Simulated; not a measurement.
# The substitutional impurity Co_C in C (Fd-3m) at charge 0, part 2 of 2

How does the lattice of C (Fd-3m) respond to Co_C at charge 0, and which states lie at the filling edge? The model is a cell of 128 host atoms with 1 C taken out and 1 Co put in.

Plane-wave PAW DFT, PBEsol; relaxation and single points of a defect supercell.

So far: The starting structure; Relaxing the atoms, PBEsol.

## 3. Single point

Level of this step: plane-wave PAW DFT, PBEsol; single point of a neutral defect supercell on the structure relaxed with PBEsol; PAW set soft_1.

The relaxed structure is kept and the sampling changed to a 2×2×2 shifted mesh. This run also reports how far each state near the gap is spread, and the spin density at the nuclei.

The sampling is now a 2×2×2 shifted mesh.

Input file q0_M1.point/input.yaml:

```yaml
crystal:
  checkpoint: "../q0_M1.relax.run"
  host: checkpoint
basis:
  ecutwfc: 420
  xc_grid: 2
hamiltonian:
  xc: pbesol
  pseudopotentials: { kind: paw, paw: { folder: soft_1 }, xc_functional: pbe }
kpoints:
  mp_grid: { grid: [2, 2, 2], shift: [0.5, 0.5, 0.5] }
magnetization:
  spin_polarized: true
  initial_magnetization: 1
  spin_locking: { lock_magnetization: hard }
scf:
  occupations: { method: fermi_dirac, width: 0.01 }
  max_iter: 80
output:
  forces: true
  eigenvalues: true
  charged_corrections:
    epsilon: 5.87
    static_epsilon: 5.87
    defect_position: [0.5, 0.5, 0.5]
  eigenstates: { localisation: true }
  populations: true
  efg: {}
checkpoint:
  read: "../q0_M1.relax.run"
  write: "../q0_M1.point.run"
  compress: false
  write_wavefunctions: false
  write_every: 100000
```

Started as:

```sh
$ dft run input.yaml --threads 4 --pin off --max-ram 15073MiB --backend cpu --events-out ev --progress --plain --runs-dir out
```

Numbers of over 12 decimals in the logs are rounded to 6 here.

What it wrote:

```text
[...]
crystal.checkpoint: the structure is that of <dir>, a `relax` run, at its step 12: its result, under pbesol at a charge of 0 e; 128 atoms read, 0 with a starting moment; crystal.structure_sha256 for this input is
[...]
Crystal: 128 atoms, lattice volume = 718.100 Å³
Basis set: ecut = 420 eV, 14163 PW (Γ), exchange–correlation on 144×144×144 points (8 copies of the dense FFT grid, shifted against one another)
Bands: 391, of which v1, the nominal top of the filled ones, is band 263 counted from 1 (262 counted from 0)
Symmetry: 1 space group operations
[...]
k-points: 4 of 8 (time reversal used)
[...]
Stability of the state it starts from, as read at its close in the collinear treatment: not read negative (Ritz values of 1 − χ₀K, real part plus size of imaginary part, from 0.88 to 1.1, by its mixing steps under no symmetry); [...]
Starting moments: Σ|m| = 1 μB on 128 of 128 sites; this step starts from the density that it was given
[...]
iter 1 solved again at ethr=6.26e-6 eV; its pass at ethr=3.10e-3 eV (dr2=3.29e-2 eV) is discarded
[...]
SCF iter   9: F=-36412.984390 eV  HF=-36412.984390 eV  |F-HF|=1.38e-8  |Δ(HF+E_count)|=  7.28e-10  Δρ=9.15e-7 (↑9.15e-7 ↓6.85e-7)  dr2=1.52e-8  dr2_m=1.95e-10  M=1.000 μB ∫|m|=1.093 μB  ethr=2.99e-12  ⟨swp⟩=3.0  Hψ=6860  notcnv=0
SCF 1 converged in 9 iterations: F = -36412.984390 eV  dr2 = 1.52e-8
[...]
SCF converged after 9 iterations
[...]
Magnetization: 1.0000 μB (263.0000 up, 262.0000 down)
Absolute magnetization: 1.0970 μB (∫|ρ↑−ρ↓|, with the PAW one-centre terms)
[...]
Per-site moments (μB) at R_I (Å): [(-2.177571095301606e-5, 0.634365), (9.51165002619934e-5, 0.634287), (0.000102233, 0.634181), [... 125 left out ...]
Free energy (F): -36412.984390 eV
[...]
Internal energy: -36412.984332 eV  (E = F + TS)
E sigma→0 (E₀):  -36412.984361 eV
Entropy (-TS):   -0.000058 eV (-0.000 meV/atom)
Fermi energy:    15.921294 (↑ 15.921294, ↓ 14.868503) eV
[...]
--- Forces (eV/Å), atoms counted from 1 ---
  atom   1  C      0.03475039     0.03451793     0.03438670
  atom   2  C     -0.03346232    -0.03304793    -0.03336424
  [... 51 atoms left out ...]
  atom  54  C     -0.12250689     0.03599051     0.04141658
  [... 6 atoms left out ...]
  atom  61  C      0.10469410    -0.05160398    -0.12402559
  [... 16 atoms left out ...]
  atom  78  C      0.01281549    -0.13051426     0.01678276
  atom  79  C     -0.12296320     0.10751729    -0.05521833
  [... 4 atoms left out ...]
  atom  84  C      0.04157126     0.03858061    -0.13724988
  atom  85  Co     0.13123954     0.13856438     0.15937991
  atom  86  C     -0.07369458    -0.10943650    -0.08691050
  [... 4 atoms left out ...]
  atom  91  C     -0.12334272    -0.04975415     0.10339116
  [... 17 atoms left out ...]
  atom 109  C     -0.05361293     0.10404291    -0.12212715
  [... 5 atoms left out ...]
  atom 115  C     -0.05172658    -0.12115500     0.10332436
  [... 13 atoms left out ...]
  max |Σ_I F_I| component: 3.99e-5 eV/Å
--- PAW observables at the nuclei: V_zz in 10²¹ V/m², potentials from the cell's mean, atoms counted from 1 ---
  [... 106 lines on atoms farther from the defect left out ...]
  atom  54  C  V_zz =    -1.027996   η = 0.3737   by run symmetry: allowed
            electrostatic potential = -420.173311 V   contact ρ = 860.688381 e/Å³   contact ρ_s (e/Å³): all electrons -0.018620, valence -0.012124
  [... 12 lines on atoms farther from the defect left out ...]
  atom  61  C  V_zz =    +0.186452   η = 0.6862   by run symmetry: allowed
[...]
atom  78  C  V_zz =    -1.088196   η = 0.3619   by run symmetry: allowed
[...]
atom  79  C  V_zz =    +0.187707   η = 0.6873   by run symmetry: allowed
[...]
atom  84  C  V_zz =    -1.052131   η = 0.3687   by run symmetry: allowed
[...]
atom  85  Co V_zz =   -16.677986   η = 0.0171   by run symmetry: allowed
[...]
atom  86  C  V_zz =    -3.517896   η = 0.0042   by run symmetry: allowed
[...]
atom  91  C  V_zz =    +0.187412   η = 0.6916   by run symmetry: allowed
[...]
atom 109  C  V_zz =    +0.186664   η = 0.6812   by run symmetry: allowed
[...]
atom 115  C  V_zz =    +0.186673   η = 0.6863   by run symmetry: allowed
[...]
--- Band table (eV; the first three rows and the last of 8) ---
[...]
[... further k-points left out ...]
--- Löwdin populations: 128 sites ---
  site symbol       q [e]    m [muB]
     0      C      3.9872    -0.0000
     1      C      3.9870     0.0001
  [... 51 atoms left out ...]
    53      C      4.1255     0.0118
  [... 6 atoms left out ...]
    60      C      4.0000     0.0023
  [... 16 atoms left out ...]
    77      C      4.1285     0.0176
    78      C      4.0003     0.0021
  [... 4 atoms left out ...]
    83      C      4.1269     0.0144
    84     Co     16.1620     0.4040
    85      C      4.2660     0.3245
  [... 4 atoms left out ...]
    90      C      4.0001     0.0023
  [... 17 atoms left out ...]
   108      C      4.0003     0.0019
  [... 5 atoms left out ...]
   114      C      4.0001     0.0019
  [... 13 atoms left out ...]
  spilling = 0.003357 (of n_electrons = 525.000000)
```

The job ended after 4.8 min (4 threads of Arm Neoverse V1, shared host; peak memory 5.7 GiB).

In the SCF lines HF is the Harris–Foulkes energy and dr2 the Hartree energy of the density residual, in eV; the loop may stop once dr2 is under the threshold and the program's other checks hold. Hψ counts applications of the Hamiltonian.

Under PBEsol at a 2×2×2 shifted mesh the largest force component on this structure is 0.16 eV/Å, so it isn't at rest in these settings.

From eigenstates.tsv, first k-point; energies on the run's zero. The participation number counts the atoms that a state is spread over, of 128; bands count from 0.

```
spin  band  energy (eV)  occupation  participation  largest share on  share
down   256       12.427        1.00          104.2              Co85   0.04
down   257       12.945        1.00           80.5              Co85   0.07
down   258       13.348        1.00           53.2              Co85   0.11
down   259       13.348        1.00           54.5              Co85   0.11
down   260       13.481        1.00            2.1              Co85   0.68
down   261       13.481        1.00            2.1              Co85   0.68
down   262       16.391        0.00            5.5              Co85   0.37
down   263       16.516        0.00            5.7              Co85   0.37
down   264       16.522        0.00            5.7              Co85   0.37
down   265       18.260        0.00          119.5              C120   0.01
down   266       18.260        0.00          119.4               C96   0.01
  up   257       12.888        1.00          111.8              Co85   0.04
  up   258       13.225        1.00            2.1              Co85   0.68
  up   259       13.226        1.00            2.2              Co85   0.68
  up   260       13.364        1.00           62.9              Co85   0.10
  up   261       13.364        1.00           60.3              Co85   0.10
  up   262       15.799        1.00            5.8              Co85   0.35
  up   263       16.374        0.00            5.9              Co85   0.36
  up   264       16.375        0.00            5.9              Co85   0.36
  up   265       18.255        0.00          119.4              C120   0.01
  up   266       18.255        0.00          119.3               C96   0.01
  up   267       18.287        0.00          117.0               C43   0.02
```

Under PBEsol at the first k-point of a 2×2×2 shifted mesh, the highest filled state is spin up, spread over 6 of 128 atoms, and the lowest empty one, 0.58 eV above it, is spin up, spread over 6 of 128 atoms.

Valence electrons by atom (Löwdin), nearest atoms first, with the excess over far atoms of the same element, which can also hold differences between inequivalent host sites (the log counts sites from 0):

```csv
atom,distance from the centre (Å),electrons,excess
Co85,0.08,16.162,-
C84,1.71,4.127,0.140
C78,1.71,4.128,0.141
C54,1.71,4.125,0.138
C86,1.82,4.266,0.279
C115,2.53,4.000,0.013
C109,2.53,4.000,0.013
C91,2.53,4.000,0.013
```

The largest moments in the atoms' spheres: Co85 0.35, C86 0.12, C94 0.01, C88 0.01, C118 0.01, C53 0.01 μB.

Isotropic hyperfine couplings from the contact spin densities (Fermi contact term with core polarisation, no dipolar part), the largest:

```csv
atom,isotope,distance from the centre (Å),contact spin density (e/Å³),A (MHz)
C94,13C,3.91,0.153,25.5
C88,13C,3.91,0.150,25.0
C118,13C,3.91,0.148,24.6
C86,13C,1.82,0.0821,13.7
C53,13C,2.55,0.0786,13.1
C83,13C,2.55,0.0776,12.9
C77,13C,2.55,0.0771,12.8
Co85,59Co,0.08,0.0659,10.3
C70,13C,3.89,0.0598,10.0
C82,13C,3.89,0.0570,9.5
```

## 4. Results

- charge: 0
- total moment: 1.00 μB, locked in the input
- energy gained in the first finished relaxation of this state as set up: 11.75 eV, from the randomly displaced start
- largest displacement from the ideal sites: 0.28 Å
- neighbours of Co85: C 1.74, C 1.74, C 1.74, C 1.74, C 2.49, C 2.50, C 2.50, C 2.53, C 2.53, C 2.53, C 2.53, C 2.53, C 2.53 Å
- move of Co85 off its site: 0.08 Å
- highest filled state at the first k-point: spin up, spread over 6 of 128 atoms
- lowest empty state at the first k-point: 0.58 eV above it, spin up, spread over 6 of 128 atoms

In words: At charge 0 the cell relaxes by 11.75 eV from its start (a figure that depends in part on that start) in its first finished relaxation; after the last one (PBEsol) atoms stand up to 0.28 Å from the ideal sites; at the first k-point the highest filled state is spread over 6 of 128 atoms and the lowest empty one lies 0.58 eV above it. place-levels (PBEsol) holds charge 0 at 1 μB, and puts (+1/0) at 1.62 eV and (0/−1) at 2.93 eV above the valence top, with a gap of 4.02 eV. The energy fell by 11.749 eV from the randomly displaced start; against the sites as typed, C86 ends farthest off, by 0.28 Å, once the mean shift is taken out. Limits: PBEsol makes the gap too small and tends to spread out bound carriers; force components of up to 0.16 eV/Å remain in a run at the final settings.

[Logs are printed without paths, hosts, clocks, repeated set-up lines and the standing remarks that a program may print on its own settings, such as how far it seeks lower states.]

[Hosts, paths, dates, database ids (printed as entryN), source tags and the programs' standing remarks are cut or masked in the printed files.]

[A defect's name tells the site on which it was built; relaxed atoms can leave that site.]

[For some hosts the program warned that the k-mesh of the response run may be too coarse for force constants and the static dielectric constant; such warnings are not shown here.]
